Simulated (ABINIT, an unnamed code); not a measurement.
# P2Ru (Pnnm): one start, several treatments of the self-energy, part 2 of 2

Wanted: the gap of P2Ru (Pnnm) under several approximations, with cost.

ABINIT 10.8.3; LDA and many-body steps on it, plane waves. Known limits of the many-body steps: not at the basis limit; no spin polarisation; d states lean on the start; no spin-orbit coupling; coarse k mesh.

So far. Step 4 (G0W0, Godby-Needs plasmon pole): The gap on the mesh goes from 0.46 eV to 0.82 eV, a correction of +0.36 eV. Step 5 (G0W0, Hybertsen-Louie plasmon pole): Against G0W0 in ABINIT (4×2×4 mesh, 181 bands, screening to 176.9 eV, Godby-Needs plasmon pole), the gap moves by +0.140 eV.

## (6) G0W0, von der Linden-Horsch plasmon pole

Level of this step: G0W0 on LDA, plane waves, norm-conserving pseudopotentials (ABINIT).

run.abi

```
acell 3*1.0 Angstrom
rprim 
  5.116900000000 0.000000000000 0.000000000000
  0.000000000000 5.891500000000 0.000000000000
  0.000000000000 0.000000000000 2.870900000000
ntypat 2
znucl 15 44
natom 6
typat 1 1 1 1 2 2
xred 
  0.161700000000 0.372700000000 0.000000000000
  0.838300000000 0.627300000000 0.000000000000
  0.661700000000 0.127300000000 0.500000000000
  0.338300000000 0.872700000000 0.500000000000
  0.000000000000 0.000000000000 0.000000000000
  0.500000000000 0.500000000000 0.500000000000
pp_dirpath "pseudos"
pseudos "P.upf, Ru.upf"
ecut 40
ngkpt 4 2 4
nshiftk 1
shiftk 0 0 0
kptopt 1
chksymbreak 0
istwfk *1
occopt 1
irdwfk 1
optdriver 4
nband 181
gwcalctyp 0
ecutsigx 40
symsigma 1
nkptgw 3
kptgw 
  0.0000000000 0.5000000000 0.5000000000
  0.0000000000 0.0000000000 0.2500000000
  0.0000000000 0.0000000000 0.0000000000
bdgw 
  25 28
  25 28
  25 28
ecuteps 6.5
irdscr 1
ppmodel 3
indata_prefix "in"
outdata_prefix "out"
tmpdata_prefix "tmp"
```

On the command line:

```console
$ OMP_NUM_THREADS=1 mpirun -n 16 abinit run.abi > log
```

Numbers of over 12 decimals in the logs are rounded to 6 here.

Output:

```text
.Version 10.8.3 of ABINIT. v10.8.2 released Aug 2026.

 Symmetries : space group Pn n m (# 58); Bravais oP (primitive ortho.)
[... echo of the input left out ...]
== DATASET  1 ==================================================================
-   mpi_nproc: 16, omp_nthreads: 1 (-1 if OMP is not activated)

--- !DatasetInfo
iteration_state: {dtset: 1, }
dimensions: {natom: 6, nkpt: 18, mband: 181, nsppol: 1, nspinor: 1, nspden: 1, mpw: 7104, }
cutoff_energies: {ecut:  40.0, pawecutdg:  -1.0, }
[...]
Band     E0 <VxcDFT>   SigX SigC(E0)      Z dSigC/dE  Sig(E)    E-E0       E
[...]
27  12.069 -12.396  -8.812  -3.987   0.840  -0.191 -12.735  -0.339  11.730
       28  13.580 -12.538  -8.136  -4.738   0.836  -0.196 -12.819  -0.281  13.298

== END DATASET(S) ==============================================================
================================================================================

 -outvars: echo values of variables after computation  --------
           etotal      0.0000000000E+00
            nband         181
             nkpt          18
          spgroup          58
 [... the other variables as echoed above ...]

 Calculation completed.
```

Numbers from this step:

```yaml
g0w0_gap_on_the_points_computed: 0.7160 eV
starting_gap_on_the_mesh: 0.4607 eV
k_of_the_valence_top: 0, 0, 0
k_of_the_conduction_bottom: 0, 0, 0.25
least_direct_g0w0_gap_on_the_computed_points: 1.062 eV
```

Against G0W0 in ABINIT (4×2×4 mesh, 181 bands, screening to 176.9 eV, Godby-Needs plasmon pole), the gap moves by −0.107 eV.

## (7) One-shot Hartree-Fock

This step: one-shot Hartree-Fock on LDA, plane waves, norm-conserving pseudopotentials.

Edit run.abi of step 6 so:

```diff
@@ -28,4 +28,4 @@
 optdriver 4
-nband 181
-gwcalctyp 0
+nband 30
+gwcalctyp 5
 ecutsigx 40
@@ -41,5 +41,4 @@
   25 28
-ecuteps 6.5
-irdscr 1
-ppmodel 3
+ixc_sigma 40
+fftgw 31
 indata_prefix "in"
```

On the command line:

```console
$ OMP_NUM_THREADS=1 mpirun -n 15 abinit run.abi > log
```

Output:

```text
.Version 10.8.3 of ABINIT. v10.8.2 released Aug 2026.

 Symmetries : space group Pn n m (# 58); Bravais oP (primitive ortho.)
[... echo of the input left out ...]
== DATASET  1 ==================================================================
-   mpi_nproc: 15, omp_nthreads: 1 (-1 if OMP is not activated)

--- !DatasetInfo
iteration_state: {dtset: 1, }
dimensions: {natom: 6, nkpt: 18, mband: 30, nsppol: 1, nspinor: 1, nspden: 1, mpw: 7104, }
cutoff_energies: {ecut:  40.0, pawecutdg:  -1.0, }
[...]
Band     E0 <VxcDFT>   SigX SigC(E0)      Z dSigC/dE  Sig(E)    E-E0       E
[...]
27  12.069 -12.396  -8.812   0.000   1.000   0.000  -8.812   3.584  15.653
       28  13.580 -12.538  -8.136   0.000   1.000   0.000  -8.136   4.402  17.982

== END DATASET(S) ==============================================================
================================================================================

 -outvars: echo values of variables after computation  --------
           etotal      0.0000000000E+00
            nband          30
             nkpt          18
          spgroup          58
 [... the other variables as echoed above ...]

 Calculation completed.
```

Numbers from this step:

```
quasiparticle gap on the points computed              : 4.917 eV
starting gap on the mesh                              : 0.4607 eV
k of the valence top                                  : 0, 0.5, 0.5
k of the conduction bottom                            : 0, 0, 0.25
least direct quasiparticle gap on the computed points : 6.089 eV
```

Against G0W0 in ABINIT (4×2×4 mesh, 181 bands, screening to 176.9 eV, Godby-Needs plasmon pole), the gap moves by +4.094 eV.

## (8) Side by side

```
                                     run   mesh  bands  screening cutoff (eV)  DFT gap (eV)  gap on the mesh (eV)  direct (eV)  ε∞ used
          G0W0, Godby-Needs plasmon pole  4×2×4    181                  176.9         0.461                 0.823        1.316    14.61
      G0W0, Hybertsen-Louie plasmon pole  4×2×4    181                  176.9         0.461                 0.963        1.361    14.61
G0W0, von der Linden-Horsch plasmon pole  4×2×4    181                  176.9         0.461                 0.716        1.062    14.61
                   one-shot Hartree-Fock  4×2×4      -                      -         0.461                 4.917        6.089        -
```

## (9) Summary of results

```json
{"G0W0, Godby-Needs plasmon pole": "0.823 eV", "G0W0, Hybertsen-Louie plasmon pole": "0.963 eV", "G0W0, von der Linden-Horsch plasmon pole": "0.716 eV", "one-shot Hartree-Fock": "4.917 eV", "known limits": "not at the basis limit; no spin polarisation; d states lean on the start; no spin-orbit coupling; coarse k mesh"}
```

In words: G0W0, Hybertsen-Louie plasmon pole: +0.140 eV against G0W0, Godby-Needs plasmon pole. G0W0, von der Linden-Horsch plasmon pole: −0.107 eV against G0W0, Godby-Needs plasmon pole. One-shot Hartree-Fock: +4.094 eV against G0W0, Godby-Needs plasmon pole. Bare exchange alone opens the gap to 4.92 eV; against G0W0, correlation takes back 4.09 eV. Bands and cutoff are finite, so the gap is not at the basis limit. The miss can reach some tenths of an eV and take either sign; the mesh is an error of its own. In the G0W0 runs levels were corrected at 3 k points alone, so a gap called «on the mesh» is the least over those, and an edge elsewhere would be missed. The 4×2×4 mesh is coarse for this cell, which bears on the long-range parts of exchange and screening. The runs have no spin polarisation. For a closed low-spin shell that is the natural state; where a d or f shell is open it is a constraint, and the gap is then not the crystal's own. With d states at the gap, one-shot GW leans hard on its start. The many-body steps are scalar-relativistic: spin-orbit coupling is not in them.

[Paths, hosts, dates, memory and timing lines, banners, echoed tables and standing remarks are left out of the program output.]

[Logs are printed without paths, hosts, clocks, repeated set-up lines and the standing remarks that a program may print on its own settings, such as how far it seeks lower states.]

[Runs of the session that timed out or met a known fault of the program may be left out.]

[Hosts, paths, dates, database ids (printed as entryN), source tags and the programs' standing remarks are cut or masked in the printed files.]

[G0W0 gaps are taken among the corrected bands and points alone; a level outside them can change the order at an edge.]

[Where the unnamed code stands beside ABINIT at settings called matched, ABINIT's density can come from a denser mesh and the files from another edition; pairs whose starting gaps differed by over 0.03 eV were left out, so agreement reads better than it is.]
